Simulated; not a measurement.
# The (111) face of fcc Sr (6-atom slab): surface electronic structure

How far below the vacuum do the levels of the (111) face of fcc Sr (6-atom slab) lie, and where along the normal do they sit?

Main program and level: unnamed code; DFT, PBE, plane-wave PAW, default files, scalar-relativistic, in the first sound run; inputs show where later runs differ.

**1. The structure**

The structure is cubic, space group Fm-3m (No. 225). The conventional cell has a = 6.085 Å, b = 6.085 Å, c = 6.085 Å, α = 90.00°, β = 90.00°, γ = 90.00°. Nearest to Sr lie 12 Sr at 4.30 Å.

Coordinates:

```cif
data_structure
_symmetry_space_group_name_H-M 'P 1'
_symmetry_Int_Tables_number 1
_cell_length_a 4.3025
_cell_length_b 4.3025
_cell_length_c 4.3025
_cell_angle_alpha 60.000
_cell_angle_beta 60.000
_cell_angle_gamma 60.000
_cell_volume 56.32
loop_
_atom_site_label
_atom_site_type_symbol
_atom_site_fract_x
_atom_site_fract_y
_atom_site_fract_z
_atom_site_occupancy
Sr1 Sr 0.00000 0.00000 0.00000 1
```

**2. The crystal that the slab is cut from**

The crystal itself, as given and without relaxation, is the reference for what the surface changes.

Contents of input.yaml:

```yaml
crystal:
  lattice:
    - [0.0, 3.04235, 3.04235]
    - [3.04235, 0.0, 3.04235]
    - [3.04235, 3.04235, 0.0]
  atoms:
    - { symbol: Sr, position: [0.0, 0.0, 0.0] }
kpoints:
  mp_grid: { grid: [12, 12, 12] }
scf:
  occupations: { method: fermi_dirac, width: 0.05 }
  n_extra_bands: 12
hamiltonian:
  xc: pbe
  pseudopotentials: { kind: paw }
output:
  forces: true
  stress: true
  efg: { contact_densities: true }
  dos:
    projected: true
    de: 0.05
    e_range: [-30, 12]
    nscf_kmesh: { grid: [16, 16, 16] }
```

On the command line:

```sh
$ dft run input.yaml --threads 2 --pin off --max-ram 4096MiB --backend cpu --events-out ev --progress --plain --runs-dir out
```

Numbers of over 12 decimals in the logs are rounded to 6 here.

The program printed:

```text
scf.n_extra_bands = 12 over 5 filled bands (N_el = 10.0): the run solves 17 bands
Sr: output.efg is read without spin–orbit coupling, which moves field gradients at and beside such atoms by some per cent and up to a factor of two; PAW files take it under magnetization.noncollinear and magnetization.spin_orbit
Engine: dft, aarch64-unknown-linux-gnu
Pseudopotentials: kind: paw
Pseudopotential: Sr, paw, valence charge 10, recommended cutoff 420 eV (normal), Sr.paw
Functional definition: PBE
  parameter kappa = 0.804
  parameter beta = 0.066725
  exchange = pbe_x(kappa = kappa, mu = beta*pi^2/3)
  correlation = pbe_c(beta = beta)
Crystal: 1 atoms, lattice volume = 56.319 Å³
Basis set: ecut = 420 eV, 1067 PW (Γ), exchange–correlation on 60×60×60 points (8 copies of the dense FFT grid, shifted against one another)
Bands: 17, of which v1, the nominal top of the filled ones, is band 5 counted from 1 (4 counted from 0)
Symmetry: 48 space group operations
Space group: Fm-3m (ITA 225), of the structure as read, at distance tolerance 3.8e-5 Å
k-points: 72 of 1728
Non-local potential: Sr, projectors of the file, l = 0: 3, l = 1: 2, l = 2: 2
PAW form: soft (Blöchl's): semilocal exchange-correlation on the pseudo side does not see the compensation charge
PAW one-centre angular grid: Sr, 110 points (default); XC on 64 Gauss nodes
Initial density: superposition of atomic densities (neutral atoms: chi_scale 0, normalization atom), corrected by the library's trained network
Initial wavefunctions: pseudopotential atomic-orbital guess
Functional: x = pbe(κ = 0.804, μ = 0.219515), c = pbe(β = 0.066725)
SCF iter   1: F=—  HF=-3544.223804 eV  |F-HF|=—  |Δ(HF+E_count)|=         —  Δρ=9.03e-4  dr2=7.43e-4  ethr=1.77e-3  ⟨swp⟩=7.3  Hψ=8809  notcnv=0  defer=156
preconditioner: auto → none  [metal: Δε(μ)=0.017 eV  Ē_g=8.130 eV  σ=0.050 eV  W_gap=0.09  n_scr=8 (ndim 8)  ℏωp=7.0 eV  f_vac=0.000  D(μ)=1.58/eV (n_scr^D=14)  sad-step TF]
SCF iter   2: F=—  HF=-3544.224428 eV  |F-HF|=—  |Δ(HF+E_count)|=   6.24e-4  Δρ=5.26e-4  dr2=3.04e-4  ethr=7.43e-6  ⟨swp⟩=2.5  Hψ=2188  notcnv=0  defer=218
SCF iter   3: F=—  HF=-3544.224480 eV  |F-HF|=—  |Δ(HF+E_count)|=   5.19e-5  Δρ=2.41e-4  dr2=5.84e-5  ethr=3.04e-6  ⟨swp⟩=1.0  Hψ=908  notcnv=0  defer=218
SCF iter   4: F=—  HF=-3544.224457 eV  |F-HF|=—  |Δ(HF+E_count)|=   2.33e-5  Δρ=1.15e-4  dr2=8.91e-6  ethr=5.84e-7  ⟨swp⟩=2.0  Hψ=1207  notcnv=0  defer=218
SCF iter   5: F=—  HF=-3544.224454 eV  |F-HF|=—  |Δ(HF+E_count)|=   3.01e-6  Δρ=2.20e-5  dr2=3.29e-7  ethr=8.91e-8  ⟨swp⟩=2.7  Hψ=1263  notcnv=0  defer=218
SCF iter   6: F=-3544.224454 eV  HF=-3544.224454 eV  |F-HF|=2.50e-8  |Δ(HF+E_count)|=   1.45e-7  Δρ=7.25e-6  dr2=3.44e-8  ethr=1.00e-9  ⟨swp⟩=10.9  Hψ=7050  notcnv=0
SCF 1 converged in 6 iterations: F = -3544.224454 eV  dr2 = 3.44e-8
  greatest PAW one-centre occupation: 0.988 electrons in one spin orbital (limit 2), on the Sr atom at site 0 (counted from 0), in its partial waves of l = 0
NSCF: frozen V_eff on 145 k-points
SCF converged after 6 iterations
Free energy (F): -3544.224454 eV
Harris-Foulkes:  -3544.224454 eV  (|F-HF|=2.50e-8)
Internal energy: -3544.212057 eV  (E = F + TS)
E sigma→0 (E₀):  -3544.218255 eV
Entropy (-TS):   -0.012397 eV (-12.397 meV/atom)
Fermi energy:    4.900601 eV
--- Per-component energies (eV) ---
  E_band       = -138.259062
  E_kinetic    = 241.230200
  E_local      = -777.351444  (includes V_loc(G=0)·N_el)
  E_nonlocal   = 202.835907
  E_hartree    = 197.432507
  E_xc         = -171.135458
  E_vxc        = -159.123313  (∫ρ·V_xc dr)
  E_paw        = -2694.712317  (= ΣΔE_a)
  E_vpaw       = -40.710868  (= ΣTr[D̂ρ^β])
  E_aug_tail   = -0.000001  (compensation charges beyond the density's cutoff)
  E_ewald      = -542.511450
  E_smearing   = -0.012397  (= −TS)
  E_closure    = 0.000000  (closes the sum)
  Σ components = -3544.224454   (vs F -3544.224454, Δ=0.00e0)
--- Forces (eV/Å), atoms counted from 1 ---
  atom   1  Sr    -0.00000000    -0.00000000    -0.00000000
  max |Σ_I F_I| component: 8.22e-32 eV/Å
--- Stress (GPa, compression-positive) ---
       -0.302596      -0.000000       0.000000
       -0.000000      -0.302596       0.000000
        0.000000      -0.000000      -0.302596
  P = ⅓ Tr σ = -0.3026 GPa (-3.026 kbar)
--- PAW observables at the nuclei: V_zz in 10²¹ V/m², potentials from the cell's mean, atoms counted from 1 ---
  atom   1  Sr V_zz =    +0.000000   η = 0.0000   by run symmetry: forbidden
            electrostatic potential = -5503.309848 V   contact ρ = 401087.283664 e/Å³
--- Band table (eV; the first three rows and the last of 72) ---
  k-point 0: bands = [... 1 lower, -13.6210, -13.6210, -13.6210, 1.2992, 7.2329, 7.2329, 7.2329, 8.6634, ... 8 higher]
  k-point 1: bands = [... 1 lower, -13.6334, -13.6227, -13.6227, 1.4085, 7.0601, 7.2842, 7.2842, 8.5939, ... 8 higher]
  k-point 2: bands = [... 1 lower, -13.6669, -13.6272, -13.6272, 1.7263, 6.6494, 7.3838, 7.3838, 8.4946, ... 8 higher]
  k-point 71: bands = [... 1 lower, -13.7389, -13.7389, -13.6885, 4.9906, 5.5276, 5.5276, 7.0954, 9.9762, ... 8 higher]
```

It took 4.5 s on 2 threads of Arm Neoverse V2, shared host; peak memory 0.34 GiB.

The column dr2 measures how far the density is from self-consistency, as an energy; F and HF (Harris–Foulkes) agree once it is small.

This step gave:

- free energy: -3544.2245 eV
- energy at zero smearing: -3544.2183 eV
- smearing term TS: 0.01240 eV
- Fermi energy: 4.901 eV
- symmetry operations: 48
- pressure: -0.3026 GPa
- zero of energy: Fermi level
- share of occupied states in no projected shell: 0.0533 of the occupied states in the window
- DOS at the Fermi level: 1.048 states/eV/cell

Simulated valence spectra by photon energy, shown to 13 eV, since a deeper line would dwarf them at some energies; the 100 % can be that line's tail at the edge; this run's widths, added to any smearing of the DOS itself: Gaussian 0.3 eV, Lorentzian 0.2 eV plus 0.05 an eV of depth. The intensity by binding energy, zero at the Fermi level; values in % of the maximum within 13 eV:

| binding energy (eV) | 21.2 eV | 40.8 eV | 400 eV | 1486.7 eV | 5414.7 eV |
| --- | --- | --- | --- | --- | --- |
| -1.0 | 2.30 | 4.60 | 4.10 | 5.57 | 4.13 |
| -0.5 | 7.33 | 9.54 | 8.94 | 9.70 | 6.93 |
| 0.0 | 72.6 | 70.1 | 67.2 | 54.4 | 32.5 |
| 0.5 | 82.9 | 90.6 | 94.9 | 99.2 | 87.9 |
| 1.0 | 40.6 | 57.5 | 67.2 | 90.9 | 99.1 |
| 1.5 | 17.0 | 33.6 | 42.6 | 67.5 | 79.8 |
| 2.0 | 7.59 | 22.0 | 29.2 | 50.8 | 61.8 |
| 2.5 | 3.88 | 15.8 | 21.0 | 38.4 | 46.8 |
| 3.0 | 2.13 | 11.4 | 14.6 | 27.1 | 32.2 |
| 3.5 | 1.05 | 7.26 | 7.98 | 14.8 | 15.8 |
| 4.0 | 0.508 | 5.09 | 4.42 | 8.09 | 6.75 |
| 4.5 | 0.343 | 4.86 | 3.87 | 7.13 | 5.24 |
| 5.0 | 0.257 | 4.97 | 3.81 | 7.07 | 4.89 |
| 5.5 | 0.201 | 5.21 | 3.90 | 7.30 | 4.87 |
| 6.0 | 0.163 | 5.53 | 4.09 | 7.68 | 5.01 |
| 6.5 | 0.135 | 5.92 | 4.34 | 8.18 | 5.26 |
| 7.0 | 0.114 | 6.39 | 4.65 | 8.79 | 5.60 |
| 7.5 | 0.0970 | 6.93 | 5.02 | 9.52 | 6.01 |
| 8.0 | 0.0839 | 7.56 | 5.46 | 10.4 | 6.52 |
| 8.5 | 0.0733 | 8.30 | 5.97 | 11.4 | 7.11 |
| 9.0 | 0.0647 | 9.16 | 6.58 | 12.5 | 7.82 |
| 9.5 | 0.0574 | 10.2 | 7.29 | 13.9 | 8.65 |
| 10.0 | 0.0514 | 11.4 | 8.14 | 15.5 | 9.65 |
| 10.5 | 0.0462 | 12.8 | 9.15 | 17.5 | 10.8 |
| 11.0 | 0.0418 | 14.5 | 10.4 | 19.8 | 12.3 |
| 11.5 | - | 16.6 | 11.8 | 22.6 | 14.0 |
| 12.0 | - | 19.2 | 13.7 | 26.2 | 16.2 |
| 12.5 | - | 22.4 | 16.0 | 30.6 | 18.9 |

Maxima picked by a test of local sharpness, so broad peaks and shoulders can be missing; peaks within 0.45 eV of a curve's cut are left out. Valence peaks, by row:

| photon energy (eV) | binding energy (eV) | height (% of the maximum within 13 eV) | main shell | its share (%) |
| --- | --- | --- | --- | --- |
| 21.2 | 0.25 | 100 | Sr 4d* | 97.88 |
| 40.8 | 18.6 | 2492 | Sr 4p | 99.99 |
| 40.8 | 0.25 | 100 | Sr 4d* | 83.89 |
| 400 | 18.6 | 1776 | Sr 4p | 99.97 |
| 400 | 0.3 | 100 | Sr 4d* | 74.35 |
| 1487 | 18.6 | 3400 | Sr 4p | 99.97 |
| 1487 | 0.6 | 100 | Sr 5s | 65.17 |
| 5415 | 18.6 | 2097 | Sr 4p | 99.94 |
| 5415 | 0.9 | 100 | Sr 5s | 94.75 |

Recipe: projected DOS times atomic cross section and asymmetry factor (linear light, 10° from the polarisation), occupied states only, Fermi edge at 300 K, a Lorentzian width of 0.2 eV growing by 0.05 eV per eV of binding energy, and a resolution of 0.3 eV. Curves are cut 10 eV under the photon energy, above any shell that the free atom's threshold puts out of reach, or at the lower edge of the window: 11.2 eV at 21.2 eV, 20.2 eV at 40.8 eV, 20.2 eV at 400 eV, 20.2 eV at 1486.7 eV and 20.2 eV at 5414.7 eV. Matrix elements of the solid and inelastic losses aren't modelled, nor non-dipole terms, which matter above 3 keV.

Share of each shell in the spectrum's area (%), by photon energy:

| shell | 21.2 eV | 40.8 eV | 400 eV | 1486.7 eV | 5414.7 eV |
| --- | --- | --- | --- | --- | --- |
| Sr 5s | 6.9 | 1.2 | 2.5 | 2.6 | 5.5 |
| Sr 4p | 0.0 | 96.8 | 94.9 | 96.6 | 94.3 |
| Sr 4d* | 92.9 | 2.1 | 2.6 | 0.8 | 0.2 |

Cross sections used, in Mb an electron:

| shell | 21.2 eV | 40.8 eV | 400 eV | 1486.7 eV | 5414.7 eV |
| --- | --- | --- | --- | --- | --- |
| Sr 5s | 0.031 | 0.028 | 0.0015 | 1.6e-4 | 1.2e-5 |
| Sr 4p | - | 0.63 | 0.017 | 0.0018 | 7.3e-5 |
| Sr 4d* | 2.5 | 0.21 | 0.0073 | 2.4e-4 | 2.6e-6 |

At the Fermi level the DOS is 1.05 states/eV a cell.

**3. Relaxing the atoms**

System of this step: Sr. The cell holds 6 atoms: 6 Sr. Cell: a = 4.303 Å, b = 4.303 Å, c = 33.565 Å, α = 90.0°, β = 90.0°, γ = 60.0°. It derives from Sr. How the cell was made: stoichiometric; both faces alike. Regions: L1, 1 atom (1 Sr); L2, 1 atom (1 Sr); L3, 1 atom (1 Sr); rest, 3 atoms (3 Sr). Vacuum lies along c.

Levels and vacuum steps follow bond lengths, so the atoms are relaxed first. 2 atoms are held to stand for the bulk.

Contents of input.yaml:

```yaml
crystal:
  lattice:
    - [4.3025326315, 0.0, 0.0]
    - [2.1512663157, 3.7261025595, 0.0]
    - [0.0, 0.0, 33.5650159147]
  atoms:
    - { symbol: Sr, position: [0.0, 0.0, 0.7616566] }
    - { symbol: Sr, position: [0.333333333, 0.333333333, 0.65699396] }
    - { symbol: Sr, position: [0.666666667, 0.666666667, 0.55233132] }
    - { symbol: Sr, position: [1.0, 0.0, 0.44766868] }
    - { symbol: Sr, position: [0.333333333, 0.333333333, 0.34300604] }
    - { symbol: Sr, position: [0.666666667, 0.666666667, 0.2383434] }
kpoints:
  mp_grid: { grid: [12, 12, 1] }
scf:
  occupations: { method: fermi_dirac, width: 0.05 }
  n_extra_bands: 8
hamiltonian:
  xc: pbe
  pseudopotentials: { kind: paw }
output:
  forces: true
  write_potential: true
  volumetric_format: []
relax:
  f_tol: 0.03
  max_steps: 45
  constraints: [{ sites: [2, 3] }]
```

The program printed:

```text
[...]
Crystal: 6 atoms, lattice volume = 538.104 Å³
Basis set: ecut = 420 eV, 10439 PW (Γ), exchange–correlation on 60×60×450 points (8 copies of the dense FFT grid, shifted against one another)
Bands: 38, of which v1, the nominal top of the filled ones, is band 30 counted from 1 (29 counted from 0)
Symmetry: 12 space group operations
[...]
k-points: 19 of 144
[...]
SCF iter   1: F=—  HF=-21264.725987 eV  |F-HF|=—  |Δ(HF+E_count)|=         —  Δρ=2.69e-3  dr2=3.42e0  ethr=1.77e-3  ⟨swp⟩=14.7  Hψ=4701  notcnv=0
[...]
SCF iter   6: F=-21264.658766 eV  HF=-21264.658768 eV  |F-HF|=1.59e-6  |Δ(HF+E_count)|=   3.51e-6  Δρ=1.23e-5  dr2=2.31e-6  ethr=3.75e-8  ⟨swp⟩=14.7  Hψ=7813  notcnv=0
SCF 1 converged in 6 iterations: F = -21264.658766 eV  dr2 = 2.31e-6
[...]
relax step   1: F+E_penalty+E_count = -21264.65876633 eV  Δ(F+E_penalty+E_count) = +0.000e0 eV  max|allowed force component| = 9.039e-2 eV/Å  Δτ_max = 0.0000 Å  (6 SCF iters, dr2 threshold 2.25e-5 eV, accepted)
[...]
iter 1 solved again at ethr=1.36e-4 eV; its pass at ethr=3.10e-3 eV (dr2=8.17e-2 eV) is discarded
[...]
SCF iter   7: F=-21264.667497 eV  HF=-21264.667497 eV  |F-HF|=3.38e-8  |Δ(HF+E_count)|=   3.59e-8  Δρ=2.01e-6  dr2=5.71e-8  ethr=1.67e-10  ⟨swp⟩=11.6  Hψ=5586  notcnv=0
SCF 2 converged in 7 iterations: F = -21264.667497 eV  dr2 = 5.71e-8
relax step   2: F+E_penalty+E_count = -21264.66749652 eV  Δ(F+E_penalty+E_count) = -8.730e-3 eV  max|allowed force component| = 6.121e-2 eV/Å  Δτ_max = 0.0702 Å  (7 SCF iters, accepted)
[...]
SCF iter   8: F=-21264.673611 eV  HF=-21264.673611 eV  |F-HF|=2.72e-9  |Δ(HF+E_count)|=   1.64e-8  Δρ=6.83e-7  dr2=6.78e-9  ethr=1.67e-10  ⟨swp⟩=10.7  Hψ=5160  notcnv=0
SCF 3 converged in 8 iterations: F = -21264.673611 eV  dr2 = 6.78e-9
relax step   3: F+E_penalty+E_count = -21264.67361076 eV  Δ(F+E_penalty+E_count) = -6.114e-3 eV  max|allowed force component| = 1.329e-2 eV/Å  Δτ_max = 0.1427 Å  (8 SCF iters, accepted)
NSCF: frozen V_eff on 19 k-points
the band table was solved once a step of the walk had ended and its energy, with any forces and stress, was formed, with the checks that follow a solve (3884 applications of the Hamiltonian). They found nothing against the state; the energy, forces and stress were not computed again (output.eigenvalues in the input reference)
WARN: The output density's exchange-correlation potential varies sharply where the density is thin. Do not read a vacuum level from v_tot or v_xc, or from such a field of the output density. On a cell that repeats whose density bears no net charge and no dipole along the vacuum's axis use v_es (v_loc + v_h of the components); under efield.dipole_correction with no amplitude use v_es + v_field, which holds any externa [...]
SCF converged after 8 iterations
Free energy (F): -21264.673611 eV
[...]
Internal energy: -21264.605343 eV  (E = F + TS)
E sigma→0 (E₀):  -21264.639477 eV
Entropy (-TS):   -0.068268 eV (-11.378 meV/atom)
Fermi energy:    2.205113 eV
[...]
--- Forces (eV/Å), atoms counted from 1 ---
  atom   1  Sr    -0.00000000    -0.00000000     0.01328501
  atom   2  Sr     0.00000000    -0.00000000    -0.01059310
  atom   3  Sr     0.00000000     0.00000000    -0.04562930
  atom   4  Sr    -0.00000000     0.00000000     0.04562930
  atom   5  Sr     0.00000000     0.00000000     0.01059310
  atom   6  Sr     0.00000000     0.00000000    -0.01328501
  max |Σ_I F_I| component: 1.04e-17 eV/Å
--- Band table (eV; the first three rows and the last of 19) ---
  k-point 0: bands = [... 26 lower, -0.7560, -0.2379, 0.3588, 0.8697, 2.3026, 2.4662, 2.7425, 3.1639, ... 4 higher]
  k-point 1: bands = [... 26 lower, -0.6629, -0.1468, 0.4492, 0.9654, 2.3062, 2.4929, 2.7662, 3.1660, ... 4 higher]
  k-point 2: bands = [... 26 lower, -0.3931, 0.1153, 0.7065, 1.2355, 2.3132, 2.5634, 2.8307, 3.1566, ... 4 higher]
  k-point 18: bands = [... 26 lower, 2.0137, 2.0372, 2.1266, 2.1266, 2.2991, 2.2998, 2.2998, 2.5478, ... 4 higher]
--- Relaxed structure (3 steps of the walk, 3 accepted, 0 SCFs on fresh bases) ---
  F+E_penalty+E_count = -21264.67361076 eV   max|allowed force component| = 1.329e-2 eV/Å
  atoms:
    - { symbol: Sr, position: [1.0573656083397107e-18, -2.1147312166548466e-18, 0.755313] }
    - { symbol: Sr, position: [0.333333, 0.333333, 0.655085] }
    - { symbol: Sr, position: [0.666667, 0.666667, 0.55233132] }
    - { symbol: Sr, position: [1.000000, 0, 0.447669] }
    - { symbol: Sr, position: [0.333333, 0.333333, 0.344915] }
    - { symbol: Sr, position: [0.666667, 0.666667, 0.244687] }
```

The job ended after 31 s (2 threads; peak memory 0.79 GiB; 60 s of CPU time).

Step by step:

| step | energy less that of the first step (eV) | largest force component (eV/Å) |
| --- | --- | --- |
| 1 | 0.0000 | 0.0904 |
| 2 | -0.0087 | 0.0612 |
| 3 | -0.0148 | 0.0133 |

The run keeps the 12 symmetry operations that it works with, so distortions that break them were not tested.

The atoms that moved most (Å):

| atom | dx | dy | dz | length |
| --- | --- | --- | --- | --- |
| Sr6 | 0.000 | 0.000 | 0.213 | 0.213 |
| Sr1 | 0.000 | 0.000 | -0.213 | 0.213 |
| Sr5 | 0.000 | 0.000 | 0.064 | 0.064 |
| Sr2 | 0.000 | 0.000 | -0.064 | 0.064 |

This step gave:

```
free energy               : -21264.6736 eV
energy at zero smearing   : -21264.6395 eV
smearing term TS          : 0.06827 eV
Fermi energy              : 2.205 eV
symmetry operations       : 12
work function, upper face : 2.583 eV
work function, lower face : 2.583 eV
```

The relaxation ends 2.5 meV an atom lower, with a largest force component of 0.013 eV/Å on the free atoms.

[end of part 1 of 4]

[Logs are printed without paths, hosts, clocks, repeated set-up lines and the standing remarks that a program may print on its own settings, such as how far it seeks lower states.]

[Hosts, paths, dates, database ids (printed as entryN), source tags and the programs' standing remarks are cut or masked in the printed files.]

[Maps of the electrostatic potential energy from the program leave out the sawtooth potential of an applied field or a dipole correction, so their vacuum need not be flat; work functions include it.]
